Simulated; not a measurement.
**Screening in TlGaSe2 (I4/mcm)**

Wanted: ε∞ of TlGaSe2 (I4/mcm) from perturbation theory and the RPA step of G0W0, with cost.

Main program and level: unnamed code; linear response on PBE, plane waves, PAW.

## 1. The starting structure

Symmetry: I4/mcm, No. 140, tetragonal system. The conventional cell has a = 8.053 Å, b = 8.053 Å, c = 6.417 Å, α = 90.00°, β = 90.00°, γ = 90.00°. Nearest to Tl lie 2 Tl at 3.21 Å and 8 Se at 3.44 Å. Nearest to Ga lie 4 Se at 2.40 Å. Se has 2 Ga at 2.40 Å and 4 Tl at 3.44 Å nearest. Farther neighbours and most contacts between anions are not listed.

The cell and positions come from the Crystallography Open Database and are kept as given unless a step says otherwise. Spin-orbit coupling is left out unless a step names it. The default PAW set here is soft_2. Its files were made with PBE.

## 2. Response to a homogeneous field

The response to a uniform field gives ε∞, a yardstick for the screening that GW builds on its mesh.

This step: dielectric response by perturbation theory, PBE, plane waves, PAW.

File input.yaml:

```yaml
crystal:
  lattice:
    - [-4.0265, 4.0265, 3.2085]
    - [4.0265, -4.0265, 3.2085]
    - [4.0265, 4.0265, -3.2085]
  atoms:
    - { symbol: Tl, position: [0.25, 0.25, 0.0] }
    - { symbol: Tl, position: [0.75, 0.75, 0.0] }
    - { symbol: Ga, position: [0.75, 0.25, 0.5] }
    - { symbol: Ga, position: [0.25, 0.75, 0.5] }
    - { symbol: Se, position: [0.657, 0.157, 0.814] }
    - { symbol: Se, position: [0.157, 0.343, 0.5] }
    - { symbol: Se, position: [0.343, 0.843, 0.186] }
    - { symbol: Se, position: [0.843, 0.657, 0.5] }
kpoints:
  mp_grid: { grid: [4, 4, 4] }
hamiltonian:
  xc: pbe
scf:
  occupations: { method: fixed }
dielectric: {}
```

The run is started by

```console
$ dft run input.yaml --threads 3 --pin off --max-ram 64512MiB --backend cuda --events-out ev --progress --plain --runs-dir out --devices 1 --max-vram 24GiB  # rebuilt from the run's record
```

Numbers of over 12 decimals in the logs are rounded to 6 here.

The program printed:

```text
GPUs: using 1 of 1 available (devices: 1).
Engine: dft, x86_64-unknown-linux-gnu
Pseudopotentials: kind: paw
Pseudopotential: Tl, paw, valence charge 13, recommended cutoff 420 eV (normal), Tl.paw
Pseudopotential: Ga, paw, valence charge 13, recommended cutoff 420 eV (normal), Ga.paw
Pseudopotential: Se, paw, valence charge 16, recommended cutoff 420 eV (normal), Se.paw
Functional definition: PBE
  parameter kappa = 0.804
  parameter beta = 0.066725
  exchange = pbe_x(kappa = kappa, mu = beta*pi^2/3)
  correlation = pbe_c(beta = beta)
device memory: the entry about to start is reckoned to put 4.0 GiB on a device that reports 66.6 GiB free (of which the cap on the GPU budget leaves the run 24.0 GiB)
GPU FFT provider: cuFFT
GPU libraries: cuBLAS 13.8.2, cuFFT 12.4.0, cuSOLVER 12.3.4
Crystal: 8 atoms, lattice volume = 208.074 Å³
Basis set: ecut = 420 eV, 4047 PW (Γ), exchange–correlation on 96×96×96 points (8 copies of the dense FFT grid, shifted against one another)
Bands: 70, of which v1, the nominal top of the filled ones, is band 58 counted from 1 (57 counted from 0)
Symmetry: 16 space group operations
k-points: 24 of 64 (irreducible under 2 space group operations, time reversal used)
Non-local potential: Tl, projectors of the file, l = 0: 2, l = 1: 2, l = 2: 2, l = 3: 1
Non-local potential: Ga, projectors of the file, l = 0: 2, l = 1: 2, l = 2: 3, l = 3: 1
Non-local potential: Se, projectors of the file, l = 0: 2, l = 1: 2, l = 2: 3, l = 3: 1
PAW form: soft (Blöchl's): semilocal exchange-correlation on the pseudo side does not see the compensation charge
PAW one-centre angular grid: Tl, 590 points (default); XC on 64 Gauss nodes
PAW one-centre angular grid: Ga, 590 points (default); XC on 64 Gauss nodes
PAW one-centre angular grid: Se, 590 points (default); XC on 64 Gauss nodes
Initial density: superposition of atomic densities (neutral atoms: chi_scale 0, normalization atom), corrected by the library's trained network
Initial wavefunctions: pseudopotential atomic-orbital guess
GPU buffer pool allocated for 110592 grid points (all kernels)
GPU transforms: local potential and band sums: pruned to the plane-wave sphere, on 45×45×45
Functional: x = pbe(κ = 0.804, μ = 0.219515), c = pbe(β = 0.066725)
SCF iter   1: F=—  HF=-52335.017307 eV  |F-HF|=—  |Δ(HF+E_count)|=         —  Δρ=7.53e-4  dr2=7.87e-4  ethr=1.77e-3  ⟨swp⟩=5.0  Hψ=5647  notcnv=0  defer=230
preconditioner: auto → Resta (q_TF=auto, 2.475 Å⁻¹)  ε∞=3.8  [insulator: Δε(μ)=0.475 eV  Ē_g=13.418 eV  n_scr=54 (ndim 8)  ℏωp=22.4 eV  f_vac=0.021  ε∞_Penn≈3.8]
SCF iter   2: F=—  HF=-52335.017681 eV  |F-HF|=—  |Δ(HF+E_count)|=   3.74e-4  Δρ=4.41e-4  dr2=2.49e-4  ethr=6.78e-7  ⟨swp⟩=2.0  Hψ=3385  notcnv=0  defer=239
SCF iter   3: F=—  HF=-52335.018143 eV  |F-HF|=—  |Δ(HF+E_count)|=   4.62e-4  Δρ=2.11e-4  dr2=7.15e-5  ethr=2.15e-7  ⟨swp⟩=2.0  Hψ=2884  notcnv=0  defer=232
SCF iter   4: F=—  HF=-52335.018095 eV  |F-HF|=—  |Δ(HF+E_count)|=   4.84e-5  Δρ=3.69e-5  dr2=2.50e-6  ethr=6.16e-8  ⟨swp⟩=2.0  Hψ=2160  notcnv=0  defer=203
SCF iter   5: F=—  HF=-52335.018325 eV  |F-HF|=—  |Δ(HF+E_count)|=   2.30e-4  Δρ=1.81e-5  dr2=6.00e-7  ethr=2.16e-9  ⟨swp⟩=2.1  Hψ=2884  notcnv=0  defer=192
SCF iter   6: F=—  HF=-52335.018324 eV  |F-HF|=—  |Δ(HF+E_count)|=   6.67e-7  Δρ=7.75e-6  dr2=1.17e-7  ethr=5.17e-10  ⟨swp⟩=2.0  Hψ=2880  notcnv=0  defer=192
SCF iter   7: F=—  HF=-52335.018324 eV  |F-HF|=—  |Δ(HF+E_count)|=   6.93e-8  Δρ=1.85e-6  dr2=6.94e-9  ethr=1.01e-10  ⟨swp⟩=2.0  Hψ=2808  notcnv=0  defer=192
SCF iter   8: F=—  HF=-52335.018324 eV  |F-HF|=—  |Δ(HF+E_count)|=   5.25e-9  Δρ=3.61e-7  dr2=2.31e-10  ethr=5.98e-12  ⟨swp⟩=2.0  Hψ=2880  notcnv=0  defer=192
SCF iter   9: F=-52335.018324 eV  HF=-52335.018324 eV  |F-HF|=1.46e-11  |Δ(HF+E_count)|=  3.49e-10  Δρ=8.67e-8  dr2=1.60e-11  ethr=1.00e-12  ⟨swp⟩=9.7  Hψ=7252  notcnv=0
SCF 1 converged in 9 iterations: F = -52335.018324 eV  dr2 = 1.60e-11
  greatest PAW one-centre occupation: 1.000 electrons in one spin orbital (limit 2), on the Se atom at site 4 (counted from 0), in its partial waves of l = 2
the response reads at least the filled bands of the reference SCF and the lowest empty band at each k-point, and that SCF's band table does not vouch for those bands. The notice of the band table in this run's record says why
device memory: the entry about to start is reckoned to put 1.3 GiB on a device that reports 74.0 GiB free (of which the cap on the GPU budget leaves the run 23.9 GiB)
NSCF: frozen V_eff on 1 k-points
device memory: the entry about to start is reckoned to put 0.1 GiB (of the 0.2 GiB reckoned in all, the device holds 0.1 GiB already) on a device that reports 74.0 GiB free (of which the cap on the GPU budget leaves the run 23.9 GiB)
device memory: the entry about to start is reckoned to put 2.9 GiB (of the 3.1 GiB reckoned in all, the device holds 0.1 GiB already) on a device that reports 73.5 GiB free (of which the cap on the GPU budget leaves the run 23.9 GiB)
DFPT response loops at Γ: preconditioner auto → Resta (q_TF=auto, 2.475 Å⁻¹)  ε∞=11.4 (no band partly filled); β = 1.00, the filter's whole step (`scf.mixing.beta` (0.50) is not read by the response loops at its default; to damp them type it under 1.00, their step now; it binds the ground state too); Broyden in place of MSR1
── the response to a field inside a basis, on 6×6×6 k-points: an SCF that follows is theirs, and a resumed run solves both again ──
device memory: the entry about to start is reckoned to put 0.7 GiB on a device that reports 66.4 GiB free (of which the cap on the GPU budget leaves the run 23.9 GiB)
GPU FFT provider: cuFFT
GPU libraries: cuBLAS 13.8.2, cuFFT 12.4.0, cuSOLVER 12.3.4
Bands: 59, of which v1, the nominal top of the filled ones, is band 58 counted from 1 (57 counted from 0)
k-points: 28 of 216
Initial density: handed on by an earlier stage of this run
Initial wavefunctions: pseudopotential atomic-orbital guess (no wavefunctions were taken with the density)
GPU buffer pool allocated for 110592 grid points (all kernels)
GPU transforms: band sums: pruned to the plane-wave sphere, on 45×45×45
Eigensolver: Dense (28 Hₖ)
SCF iter   1: F=—  HF=-52334.758320 eV  |F-HF|=—  |Δ(HF+E_count)|=         —  Δρ=3.50e-4  dr2=1.11e-4  ethr=1.00e-1
preconditioner: auto → Resta (q_TF=auto, 2.475 Å⁻¹)  ε∞=5.2  [insulator: Δε(μ)=0.609 eV  Ē_g=10.958 eV  n_scr=54 (ndim 8)  ℏωp=22.4 eV  f_vac=0.019  ε∞_Penn≈5.2]
SCF iter   2: F=—  HF=-52334.758378 eV  |F-HF|=—  |Δ(HF+E_count)|=   5.71e-5  Δρ=1.84e-4  dr2=3.34e-5  ethr=9.54e-8
SCF iter   3: F=—  HF=-52334.758409 eV  |F-HF|=—  |Δ(HF+E_count)|=   3.14e-5  Δρ=8.72e-5  dr2=9.04e-6  ethr=2.88e-8
SCF iter   4: F=—  HF=-52334.758418 eV  |F-HF|=—  |Δ(HF+E_count)|=   8.76e-6  Δρ=1.31e-5  dr2=2.95e-7  ethr=7.79e-9
SCF iter   5: F=-52334.758418 eV  HF=-52334.758418 eV  |F-HF|=4.47e-9  |Δ(HF+E_count)|=   4.21e-7  Δρ=2.27e-6  dr2=1.63e-8  ethr=2.54e-10
SCF 1 converged in 5 iterations: F = -52334.758418 eV  dr2 = 1.63e-8
  greatest PAW one-centre occupation: 1.000 electrons in one spin orbital (limit 2), on the Se atom at site 6 (counted from 0), in its partial waves of l = 2
device memory: the entry about to start is reckoned to put 0.1 GiB (of the 0.2 GiB reckoned in all, the device holds 0.2 GiB already) on a device that reports 66.2 GiB free (of which the cap on the GPU budget leaves the run 23.7 GiB)
device memory: the entry about to start is reckoned to put 3.6 GiB on a device that reports 66.1 GiB free (of which the cap on the GPU budget leaves the run 23.6 GiB)
DFPT response loops at Γ: preconditioner auto → Resta (q_TF=auto, 2.475 Å⁻¹)  ε∞=9.9 (no band partly filled); β = 1.00, the filter's whole step (`scf.mixing.beta` (0.50) is not read by the response loops at its default; to damp them type it under 1.00, their step now; it binds the ground state too); Broyden in place of MSR1
SCF converged after 9 iterations
Free energy (F): -52335.018324 eV
Harris-Foulkes:  -52335.018324 eV  (|F-HF|=1.46e-11)
Internal energy: -52335.018324 eV  (E = F + TS)
E sigma→0 (E₀):  -52335.018324 eV
Fermi energy:    7.606337 eV
--- Per-component energies (eV) ---
  E_band       = -1683.515322
  E_kinetic    = 1372.748211
  E_local      = -16522.729759  (includes V_loc(G=0)·N_el)
  E_nonlocal   = -895.661456
  E_hartree    = 7823.894919
  E_xc         = -1018.569711
  E_vxc        = -795.142382  (∫ρ·V_xc dr)
  E_paw        = -31950.140565  (= ΣΔE_a)
  E_vpaw       = -490.517494  (= ΣTr[D̂ρ^β])
  E_aug_tail   = -0.002532  (compensation charges beyond the density's cutoff)
  E_ewald      = -11144.557432
  E_smearing   = -0.000000  (= −TS)
  E_closure    = 0.000000  (closes the sum)
  Σ components = -52335.018324   (vs F -52335.018324, Δ=0.00e0)
--- Band table (eV; the first three rows and the last of 24) ---
  k-point 0: bands = [... 54 lower, 6.5354, 6.5536, 6.7501, 6.7501, 10.3109, 10.5689, 10.9935, 10.9935, ... 8 higher]
  k-point 1: bands = [... 54 lower, 6.0581, 6.4011, 6.8997, 7.0688, 9.6161, 9.7543, 10.3957, 11.6809, ... 8 higher]
  k-point 2: bands = [... 54 lower, 6.0132, 6.7305, 6.7912, 6.9706, 8.7999, 9.6112, 9.7044, 10.8259, ... 8 higher]
  k-point 23: bands = [... 54 lower, 6.0076, 6.0076, 6.9972, 7.6063, 8.0701, 10.4868, 10.9602, 10.9602, ... 8 higher]
--- Dielectric response (ions clamped): 3 representative field directions + reference, inside a basis on a mesh of 216 k-points (Σ response iterations 18) ---
  ε∞ (high-frequency dielectric tensor):
        9.015318     0.000000     0.000000
        0.000000     9.015318     0.000000
        0.000000     0.000000     9.896064
  Born effective charges Z* (e; rows j = field, columns β = displacement):
    site 0:
         2.56175   -0.00000   -0.00000
         0.00000    2.56175   -0.00000
        -0.00000   -0.00000    2.07656
    site 1:
         2.56175    0.00000    0.00000
        -0.00000    2.56175   -0.00000
        -0.00000   -0.00000    2.07656
    site 2:
         1.81484    0.00000   -0.00000
        -0.00000    1.81484    0.00000
        -0.00000   -0.00000    3.84042
    site 3:
         1.81484    0.00000    0.00000
         0.00000    1.81484    0.00000
        -0.00000    0.00000    3.84042
    site 4:
        -2.18830   -0.15041   -0.00000
        -0.15041   -2.18830    0.00000
        -0.00000    0.00000   -2.95849
    site 5:
        -2.18830    0.15041    0.00000
         0.15041   -2.18830    0.00000
        -0.00000    0.00000   -2.95849
    site 6:
        -2.18830   -0.15041    0.00000
        -0.15041   -2.18830    0.00000
         0.00000    0.00000   -2.95849
    site 7:
        -2.18830    0.15041    0.00000
         0.15041   -2.18830    0.00000
         0.00000    0.00000   -2.95849
  Z* charge neutrality: 2.412e-2 e pre-enforcement
  solved inside a basis spanned on kpoints, on 6×6×6 k-points, its susceptibility summed on 8×8×8: ε∞ is read to err by 7.4e-2, Z* by 4.8e-2 e (field_mesh: kpoints solves on kpoints); Z* is corrected for what the basis lacks
```

Wall time 42 s (1 × NVIDIA H100 80GB HBM3 (shared by 3 runs) with 3 threads of AMD EPYC 7R13 (Zen 3), shared host); peak memory 2.6 GiB.

This step gave:

```
stated error of ε∞ : 0.074
```

One over ε∞ averages 0.11, well under the quarter of exact exchange in PBE0, which by this rule of thumb may open the gap too far.

High-frequency dielectric tensor:

```
9.02 0.00 0.00
0.00 9.02 0.00
0.00 0.00 9.90
```

Born effective charge (e), principal values of the symmetric part by kind of site:

```tsv
atom	atoms with these values	low	middle	high	mean
Tl1	2	2.08	2.56	2.56	2.40
Ga3	2	1.81	1.81	3.84	2.49
Se5	4	-2.96	-2.34	-2.04	-2.45
```

In full for Ga3:

```
1.81 0.00 0.00
0.00 1.81 0.00
0.00 0.00 3.84
```

## 3. RPA screening from the G0W0 run

G0W0 replaces the xc potential by the self-energy, built once from these orbitals. Only a window of levels is corrected, while the sums run over the empty bands that the input names.

This step: G0W0 on PBE, plane waves, PAW.

Edit input.yaml of step 2 so:

```diff
@@ -20,2 +20,7 @@
   occupations: { method: fixed }
-dielectric: {}
+gw:
+  n_empty_bands: 956
+  ecut_chi: 160.0
+  qp_bands: [v2, c2]
+  qp_kpoints: band_edges
+  screening: { model: contour_deformation }
```

The program printed:

```text
GPUs: using 1 of 1 available (devices: 1).
[...]
GPU FFT provider: cuFFT
GPU libraries: cuBLAS 13.8.2, cuFFT 12.4.0, cuSOLVER 12.3.4
Crystal: 8 atoms, lattice volume = 208.074 Å³
Basis set: ecut = 420 eV, 4047 PW (Γ)
Bands: 70, of which v1, the nominal top of the filled ones, is band 58 counted from 1 (57 counted from 0)
Symmetry: 16 space group operations
[...]
k-points: 13 of 64
[...]
2    60      9.6113    -8.4309    -3.5741   -12.0615  0.7927     9.6679     9.6678  root
[...]
12    57      6.9973   -17.2651     1.8731   -14.6553  0.7404     6.2468     6.2607  root
    12    58      7.6064   -17.5593     1.0871   -15.7321  0.7597     6.8558     6.8663  root
    12    59      8.0701    -8.4330    -3.0568   -11.4502  0.7937     8.0306     8.0305  root
    12    60     10.4869   -10.6113    -4.1052   -14.9418  0.7640    10.7132    10.7122  root
[key lines of the parts left out:]
SCF converged after 7 iterations
Free energy (F): -52335.018325 eV
Fermi energy:    7.606381 eV
```

Run time: 70 s. Hardware: 1 × NVIDIA H100 80GB HBM3 (shared by 3 runs) with 3 threads; peak memory 4.5 GiB.

This step gave:

```yaml
bands_summed: 1014
rpa_eps_infinity_on_this_mesh_eigenvalues: 8.738, 8.738, 9.285
plane_waves_in_the_screening_matrix: 987
g0w0_gap_on_the_mesh: 1.164 eV
k_of_the_valence_top: -0.5, -0.5, -0.5
k_of_the_conduction_bottom: -0.5, -0.5, -0.5
starting_gap_on_the_mesh: 0.4638 eV
least_direct_g0w0_gap_on_the_computed_points: 1.164 eV
```

The gap on the mesh goes from 0.46 eV to 1.16 eV, a correction of +0.70 eV. Between the two edge states, bare exchange in place of the xc potential would open the gap by 4.84 eV, and correlation takes back 4.14 eV.

Mean over the mesh in bins of 0.25 1/Å. The static inverse dielectric function, diagonal by length of q+G:

```tsv
length of q+G (Å⁻¹)	static inverse dielectric function, diagonal
0.30	0.146
0.53	0.200
0.78	0.271
1.26	0.421
1.51	0.495
1.76	0.567
2.01	0.630
2.25	0.688
2.75	0.778
3.00	0.812
3.25	0.843
3.50	0.869
3.75	0.891
4.00	0.910
4.50	0.939
4.75	0.949
5.00	0.958
5.25	0.965
5.50	0.972
6.00	0.981
6.25	0.985
6.43	0.987
```

## 4. The values together

Times are wall times on 1 × NVIDIA H100 80GB HBM3 (shared by 3 runs) with 3 threads of AMD EPYC 7R13 (Zen 3), shared host, good to a factor of about two.

```tsv
method	mesh	ε∞, low	middle	high	mean	time
perturbation theory (local fields and xc kernel)	4×4×4 (response on 216 points)	9.02	9.02	9.90	9.31	42 s
RPA with local fields, on the GW mesh	4×4×4	8.74	8.74	9.28	8.92	70 s
```

## 5. Summary of results

```yaml
perturbation_theory_local_fields_and_xc_kernel: 9.02, 9.02, 9.90
rpa_with_local_fields_on_the_gw_mesh: 8.74, 8.74, 9.28
```

Mean Born effective charge: Tl1 2.40, Ga3 2.49, Se5 -2.45 e. The RPA values on the 4×4×4 mesh average 0.96 times those of perturbation theory (means 8.92 and 9.31). Without the xc kernel RPA should lie a little lower, as the mean does. Ions are clamped, so the lattice part of the static constant is not in these numbers.

[Paths, hosts, dates, memory and timing lines, banners, echoed tables and standing remarks are left out of the program output.]

[Logs are printed without paths, hosts, clocks, repeated set-up lines and the standing remarks that a program may print on its own settings, such as how far it seeks lower states.]

[Runs of the session that timed out or met a known fault of the program may be left out.]

[Cells called generated may have been cut or substituted from an entry of the Crystallography Open Database or the Materials Project.]

[Hosts, paths, dates, database ids (printed as entryN), source tags and the programs' standing remarks are cut or masked in the printed files.]
